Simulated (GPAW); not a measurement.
# Cost against accuracy in the optics of KTaO3

How far do the settings move the optical read-outs of KTaO3?

Main program and level: GPAW 26.7.0; DFT, LDA, plane-wave PAW (GPAW data sets), scalar-relativistic, RPA, optical limit.

## (1) Set-up

Symmetry: Pm-3m, No. 221, cubic system. The conventional cell has a = 3.988 Å, b = 3.988 Å, c = 3.988 Å, α = 90.00°, β = 90.00°, γ = 90.00°. Nearest to Ta lie 6 O at 1.99 Å. Nearest to K lie 12 O at 2.82 Å. Nearest to O lie 2 Ta at 1.99 Å and 4 K at 2.82 Å. Farther neighbours and most contacts between anions are not listed.

Coordinates:

```cif
data_structure
_symmetry_space_group_name_H-M 'P 1'
_symmetry_Int_Tables_number 1
_cell_length_a 3.9883
_cell_length_b 3.9883
_cell_length_c 3.9883
_cell_angle_alpha 90.000
_cell_angle_beta 90.000
_cell_angle_gamma 90.000
_cell_volume 63.44
loop_
_atom_site_label
_atom_site_type_symbol
_atom_site_fract_x
_atom_site_fract_y
_atom_site_fract_z
_atom_site_occupancy
Ta1 Ta 0.00000 0.00000 0.00000 1
K2 K 0.50000 0.50000 0.50000 1
O3 O 0.00000 0.00000 0.50000 1
O4 O 0.00000 0.50000 0.00000 1
O5 O 0.50000 0.00000 0.00000 1
```

## (2) Bands for the response

At the fixed density, many empty bands are solved on the mesh of the response, since the spectrum sums over them.

This step: DFT, LDA, plane-wave PAW (GPAW data sets), scalar-relativistic, bands at fixed density (GPAW 26.7.0).

nscf.py reads:

```python
from ase.dft.bandgap import bandgap
from gpaw import GPAW, FermiDirac

calc = GPAW('gs.gpw').fixed_density(kpts={'size': (8, 8, 8), 'gamma': True}, nbands=73, convergence={'bands': 67},
                                    occupations=FermiDirac(0.001), txt='nscf.txt')
print('gap (eV)', bandgap(calc, output=None)[0])
print('direct gap (eV)', bandgap(calc, direct=True, output=None)[0])
print('top band over the Fermi level (eV)', min(calc.get_eigenvalues(kpt=k)[66] for k in range(len(calc.get_ibz_k_points()))) - calc.get_fermi_level())
calc.write('full.gpw', mode='all')
```

On the command line:

```
$ OMP_NUM_THREADS=1 python nscf.py
```

Numbers of over 12 decimals in the logs are rounded to 6 here.

The log of the run:

```text
Diagonalizing LCAO Hamiltonian
Converting LCAO to pw mode
convergence criteria:
- Maximum integral of absolute [eigenst]ate change: 4e-08 eV^2 / valence electron
maximum number of iterations: 150

SCF iterations
|iter     |      energy | eigst |  dens |
|iter:   1||             | +3.52 |       |
|iter:   2||             | +2.32 |       |
|iter:   3||             | +1.22 |       |
[...]
|iter:  18||             | -6.62 |       |
|iter:  19||             | -7.12 |       |
|iter:  20||             | -7.54c|       |
SCF steps: 20
  __  _  _
 | _ |_)|_||  |
 |__||  | ||/\| - 26.7.0

Versions:
  Python: 3.12.14
  ASE:    3.29.0
  Numpy:  2.5.5
  Scipy:  1.18.1
  Libxc:  7.0.0

Input parameters:
  mode=PW(ecut=500.0),
  convergence={'bands': 67},
  gpts=array([21, 21, 21]),
  kpts=MonkhorstPack(size=(8, 8, 8), gamma=True),
  maxiter=150,
  nbands=73,
  occupations=Occupations(name='fermi-dirac', width=0.001, fixmagmom=False),
  parallel={},
  xc=XC(name='LDA')

--- standard output ---
gap (eV) 2.033581
direct gap (eV) 2.678357
top band over the Fermi level (eV) 38.095448
```

The job ended after 2.5 min (1 thread of Arm Neoverse V1, shared host; peak memory 0.24 GiB).

Read-outs, printed or worked out from the files:

| Item | Value |
| --- | --- |
| gap on the k-mesh | 2.034 eV |
| direct gap on the mesh | 2.678 eV |

## (3) Dielectric function, RPA

Transitions between filled and empty bands, summed over the zone, give the optical response, so mesh, band count and broadening shape it.

The induced potential is part of this response.

This step: DFT, LDA, plane-wave PAW (GPAW data sets), scalar-relativistic, RPA, optical limit (GPAW 26.7.0).

df.py reads:

```python
from gpaw.response.df import DielectricFunction

df = DielectricFunction('full.gpw', frequencies={'type': 'nonlinear', 'domega0': 0.03, 'omega2': 8},
                        ecut=50,
                        eta=0.15,
                        nbands=67,
                        txt='df.txt')
for direction in ['x']:
    df.get_dielectric_function(xc='RPA', direction=direction, filename=f'df_{direction}.csv')
```

On the command line:

```
$ OMP_NUM_THREADS=1 python df.py
```

The log of the run:

```text
Using integrator: PointIntegrator
NonLinearFrequencyDescriptor(from 0.000 to 110.490 eV, 549 points)
Nonperiodic BCs:  [False False False]
Using integrator: PointIntegrator
NonLinearFrequencyDescriptor(from 0.000 to 110.490 eV, 549 points)
Nonperiodic BCs:  [False False False]

Calculating chi0 body with:
    Ground state adapter containing:
    Number of spins: 1
    Number of kpoints: 512
    Number of irreducible kpoints: 35
    Number of completely occupied states: 20
    Number of partially occupied states: 20

    Linear response parametrization:
    q_c: [0.0, 0.0, 0.0]
[...]
Calculating chi0 optical extensions with:
    Ground state adapter containing:
    Number of spins: 1
    Number of kpoints: 512
    Number of irreducible kpoints: 35
    Number of completely occupied states: 20
    Number of partially occupied states: 20

    Linear response parametrization:
    Number of frequency points: 549
    Planewave cutoff: 50.0
    Number of bands: 67
    Number of planewaves: 57
    Broadening (eta): 0.15
Integrating chi0 head and wings.

Symmetries of q_c:
    Direct symmetries (Uq -> q): 48
    Indirect symmetries (TUq -> q): 0
In total 48 allowed symmetries.

35 groups of equivalent kpoints. 93.1640625% reduction.

Integral kind: spectral function wings
```

Run time: 20 s. Hardware: 1 thread; peak memory 0.34 GiB.

Numbers from this step:

| Quantity | Value |
| --- | --- |
| electronic dielectric constant ε∞, mean over x, y and z (by symmetry where fewer were run) | 4.982 |
| main peak of Im epsilon, first axis | 5.023 eV |

The Im ε, E ∥ x has structure finer than the step of the table below, so its rows give means over 0.5 eV, whole bins alone (the curve runs from 0 to 14.0 eV). Peaks (eV: height): 3.85: 5.92, 5.03: 6.58, 5.92: 6.04, 10.38: 4.68.

Values under the direct gap are tails of Lorentzian lines. The Im ε, E ∥ x by photon energy; means over each step:

```tsv
photon energy (eV)	Im ε, E ∥ x
0.5	0.0205
1.0	0.0454
1.5	0.0830
2.0	0.162
2.5	0.572
3.0	1.70
3.5	2.79
4.0	4.75
4.5	2.76
5.0	5.58
5.5	4.07
6.0	5.37
6.5	2.44
7.0	1.07
7.5	1.53
8.0	2.16
8.5	2.44
9.0	4.06
9.5	4.36
10.0	4.08
10.5	4.23
11.0	2.40
11.5	1.85
12.0	1.70
12.5	1.62
13.0	1.85
13.5	1.93
```

## (4) Scissors of 0.4 eV

The gap is opened by hand; the transitions move up and the static response falls.

df.py: that of step 3 with these lines changed.

```diff
@@ -6,2 +6,3 @@
                         nbands=67,
+                        eshift=0.4,
                         txt='df.txt')
```

On the command line:

```
$ OMP_NUM_THREADS=1 python df.py
```

The log of the run:

```text
Using integrator: PointIntegrator
NonLinearFrequencyDescriptor(from 0.000 to 110.490 eV, 549 points)
Nonperiodic BCs:  [False False False]
Using integrator: PointIntegrator
NonLinearFrequencyDescriptor(from 0.000 to 110.490 eV, 549 points)
Nonperiodic BCs:  [False False False]

Calculating chi0 body with:
    Ground state adapter containing:
    Number of spins: 1
    Number of kpoints: 512
    Number of irreducible kpoints: 35
    Number of completely occupied states: 20
    Number of partially occupied states: 20

    Linear response parametrization:
    q_c: [0.0, 0.0, 0.0]
[...]
Calculating chi0 optical extensions with:
    Ground state adapter containing:
    Number of spins: 1
    Number of kpoints: 512
    Number of irreducible kpoints: 35
    Number of completely occupied states: 20
    Number of partially occupied states: 20

    Linear response parametrization:
    Number of frequency points: 549
    Planewave cutoff: 50.0
    Number of bands: 67
    Number of planewaves: 57
    Broadening (eta): 0.15
Integrating chi0 head and wings.

Symmetries of q_c:
    Direct symmetries (Uq -> q): 48
    Indirect symmetries (TUq -> q): 0
In total 48 allowed symmetries.

35 groups of equivalent kpoints. 93.1640625% reduction.

Integral kind: spectral function wings
```

The job ended after 20 s (1 thread; peak memory 0.34 GiB).

Read-outs, printed or worked out from the files:

* electronic dielectric constant ε∞, mean over x, y and z (by symmetry where fewer were run): 4.750
* main peak of Im epsilon, first axis: 5.421 eV

The Im ε has structure finer than the step of the table below, so its rows give means over 0.5 eV, whole bins alone (the curve runs from 0 to 14.0 eV). Peaks (eV: height): base run 3.85: 5.92, 5.03: 6.58, 5.92: 6.04, 10.38: 4.68; scissors of 0.4 eV 4.24: 5.92, 5.42: 6.59, 6.28: 6.03, 10.81: 4.68.

The runs together. Im ε against photon energy; means over each step:

```tsv
photon energy (eV)	base run	scissors of 0.4 eV
0.5	0.0205	0.0155
1.0	0.0454	0.0336
1.5	0.0830	0.0582
2.0	0.162	0.0991
2.5	0.572	0.197
3.0	1.70	0.809
3.5	2.79	1.74
4.0	4.75	3.63
4.5	2.76	4.09
5.0	5.58	3.23
5.5	4.07	5.49
6.0	5.37	4.34
6.5	2.44	5.01
7.0	1.07	1.97
7.5	1.53	1.03
8.0	2.16	1.65
8.5	2.44	2.31
9.0	4.06	2.67
9.5	4.36	4.25
10.0	4.08	4.27
10.5	4.23	4.16
11.0	2.40	3.90
11.5	1.85	2.20
12.0	1.70	1.82
12.5	1.62	1.71
13.0	1.85	1.61
13.5	1.93	1.91
```

ε∞ goes from 4.98 to 4.75 and the main peak goes from 5.02 to 5.42 eV, at about the same cost with the bands' step included (this step alone took 20 s, against 20 s).

## (5) Scissors of 0.8 eV

df.py: that of step 4 with these lines changed.

```diff
@@ -6,3 +6,3 @@
                         nbands=67,
-                        eshift=0.4,
+                        eshift=0.8,
                         txt='df.txt')
```

On the command line:

```
$ OMP_NUM_THREADS=1 python df.py
```

The log of the run:

```text
Using integrator: PointIntegrator
NonLinearFrequencyDescriptor(from 0.000 to 110.490 eV, 549 points)
Nonperiodic BCs:  [False False False]
Using integrator: PointIntegrator
NonLinearFrequencyDescriptor(from 0.000 to 110.490 eV, 549 points)
Nonperiodic BCs:  [False False False]

Calculating chi0 body with:
    Ground state adapter containing:
    Number of spins: 1
    Number of kpoints: 512
    Number of irreducible kpoints: 35
    Number of completely occupied states: 20
    Number of partially occupied states: 20

    Linear response parametrization:
    q_c: [0.0, 0.0, 0.0]
[...]
Calculating chi0 optical extensions with:
    Ground state adapter containing:
    Number of spins: 1
    Number of kpoints: 512
    Number of irreducible kpoints: 35
    Number of completely occupied states: 20
    Number of partially occupied states: 20

    Linear response parametrization:
    Number of frequency points: 549
    Planewave cutoff: 50.0
    Number of bands: 67
    Number of planewaves: 57
    Broadening (eta): 0.15
Integrating chi0 head and wings.

Symmetries of q_c:
    Direct symmetries (Uq -> q): 48
    Indirect symmetries (TUq -> q): 0
In total 48 allowed symmetries.

35 groups of equivalent kpoints. 93.1640625% reduction.

Integral kind: spectral function wings
```

Run time: 20 s. Hardware: 1 thread; peak memory 0.34 GiB.

Numbers from this step:

| Property | Result |
| --- | --- |
| electronic dielectric constant ε∞, mean over x, y and z (by symmetry where fewer were run) | 4.55 |
| main peak of Im epsilon, first axis | 5.821 eV |

The runs together. The Im ε by photon energy; read off at these points:

```tsv
photon energy (eV)	base run	scissors of 0.8 eV
0.000	0	0
0.250	0.00992	0.00597
0.500	0.0203	0.0121
0.750	0.0317	0.0186
1.000	0.0449	0.0258
1.250	0.0609	0.0338
1.500	0.0816	0.0431
1.750	0.111	0.0543
2.000	0.156	0.0683
2.250	0.240	0.0868
2.500	0.471	0.113
2.750	1.26	0.153
3.000	1.94	0.226
3.250	1.51	0.407
3.500	2.31	1.07
3.750	5.44	1.87
3.850	5.92	1.97
4.000	5.12	1.58
4.250	2.58	2.03
4.500	2.44	4.86
4.750	4.25	5.52
5.000	6.50	3.03
5.250	4.58	2.31
5.500	3.48	3.80
5.750	5.23	6.20
5.816	5.72	6.59
5.918	6.04	5.94
6.000	5.72	5.03
6.250	4.12	3.47
6.500	2.20	4.88
6.710	1.56	6.05
6.750	1.46	5.96
7.000	0.968	4.50
7.250	1.05	2.50
7.500	1.56	1.59
7.750	1.80	1.04
8.000	2.10	0.979
8.250	2.62	1.47
8.500	2.11	1.86
8.750	3.27	1.85
9.000	4.06	2.71
9.250	4.54	2.05
9.284	4.58	2.06
9.500	4.38	2.98
9.750	4.15	4.10
10.000	3.91	4.46
10.250	4.41	4.48
10.376	4.67	4.20
10.500	4.46	4.13
10.750	3.14	3.93
11.000	2.38	4.30
11.250	1.89	4.61
11.500	1.88	3.47
11.750	1.76	2.45
12.000	1.64	2.00
12.250	1.79	1.86
12.500	1.56	1.81
12.750	1.62	1.62
13.000	1.89	1.82
13.250	1.96	1.55
13.500	1.90	1.62
13.750	1.93	1.82
```

ε∞ goes from 4.98 to 4.55 and the main peak goes from 5.02 to 5.82 eV, at about the same cost with the bands' step included (this step alone took 20 s, against 20 s).

The most distinct maxima of the Im ε (base run) lie at 3.85, 5.03, 5.92 and 10.38 eV, the highest at 5.03 eV. 

## (6) Scissors of 1.2 eV

A scissors shift moves all empty bands up rigidly, as a cheap stand-in for the quasiparticle correction.

df.py: that of step 5 with these lines changed.

```diff
@@ -6,3 +6,3 @@
                         nbands=67,
-                        eshift=0.8,
+                        eshift=1.2,
                         txt='df.txt')
```

On the command line:

```
$ OMP_NUM_THREADS=1 python df.py
```

The log of the run:

```text
Using integrator: PointIntegrator
NonLinearFrequencyDescriptor(from 0.000 to 110.490 eV, 549 points)
Nonperiodic BCs:  [False False False]
Using integrator: PointIntegrator
NonLinearFrequencyDescriptor(from 0.000 to 110.490 eV, 549 points)
Nonperiodic BCs:  [False False False]

Calculating chi0 body with:
    Ground state adapter containing:
    Number of spins: 1
    Number of kpoints: 512
    Number of irreducible kpoints: 35
    Number of completely occupied states: 20
    Number of partially occupied states: 20

    Linear response parametrization:
    q_c: [0.0, 0.0, 0.0]
[...]
Calculating chi0 optical extensions with:
    Ground state adapter containing:
    Number of spins: 1
    Number of kpoints: 512
    Number of irreducible kpoints: 35
    Number of completely occupied states: 20
    Number of partially occupied states: 20

    Linear response parametrization:
    Number of frequency points: 549
    Planewave cutoff: 50.0
    Number of bands: 67
    Number of planewaves: 57
    Broadening (eta): 0.15
Integrating chi0 head and wings.

Symmetries of q_c:
    Direct symmetries (Uq -> q): 48
    Indirect symmetries (TUq -> q): 0
In total 48 allowed symmetries.

35 groups of equivalent kpoints. 93.1640625% reduction.

Integral kind: spectral function wings
```

Wall time 20 s (1 thread); peak memory 0.34 GiB.

Read-outs, printed or worked out from the files:

| Property | Result |
| --- | --- |
| electronic dielectric constant ε∞, mean over x, y and z (by symmetry where fewer were run) | 4.374 |
| main peak of Im epsilon, first axis | 6.223 eV |

The runs together. Im ε against photon energy; read off at these points:

```tsv
photon energy (eV)	base run	scissors of 1.2 eV
0.000	0	0
0.250	0.00992	0.00481
0.500	0.0203	0.00974
0.750	0.0317	0.0149
1.000	0.0449	0.0205
1.250	0.0609	0.0266
1.500	0.0816	0.0335
1.750	0.111	0.0415
2.000	0.156	0.0511
2.250	0.240	0.0630
2.500	0.471	0.0783
2.750	1.26	0.0991
3.000	1.94	0.129
3.250	1.51	0.179
3.500	2.31	0.278
3.750	5.44	0.581
3.850	5.92	0.874
4.000	5.12	1.45
4.250	2.58	1.97
4.500	2.44	1.57
4.750	4.25	2.76
5.000	6.50	5.81
5.250	4.58	4.70
5.500	3.48	2.35
5.750	5.23	2.67
5.918	6.04	3.97
6.000	5.72	4.70
6.250	4.12	6.50
6.500	2.20	4.26
6.750	1.46	3.73
7.000	0.968	5.59
7.097	0.919	6.06
7.250	1.05	5.46
7.500	1.56	3.76
7.750	1.80	2.00
8.000	2.10	1.35
8.250	2.62	0.943
8.500	2.11	1.15
8.750	3.27	1.67
9.000	4.06	1.72
9.250	4.54	2.37
9.284	4.58	2.55
9.500	4.38	2.46
9.750	4.15	2.28
10.000	3.91	3.60
10.250	4.41	4.07
10.376	4.67	4.40
10.500	4.46	4.58
10.750	3.14	4.26
11.000	2.38	4.11
11.250	1.89	3.95
11.500	1.88	4.52
11.750	1.76	4.29
12.000	1.64	2.87
12.250	1.79	2.32
12.500	1.56	1.84
12.750	1.62	1.89
13.000	1.89	1.70
13.250	1.96	1.68
13.500	1.90	1.72
13.750	1.93	1.58
```

ε∞ goes from 4.98 to 4.37 and the main peak goes from 5.02 to 6.22 eV, at about the same cost with the bands' step included (this step alone took 20 s, against 20 s).

[end of part 1 of 2]

[Machine, clock and banner lines and Python warnings are left out of the logs.]

[Logs are printed without paths, hosts, clocks, repeated set-up lines and the standing remarks that a program may print on its own settings, such as how far it seeks lower states.]

[Hosts, paths, dates, database ids (printed as entryN), source tags and the programs' standing remarks are cut or masked in the printed files.]
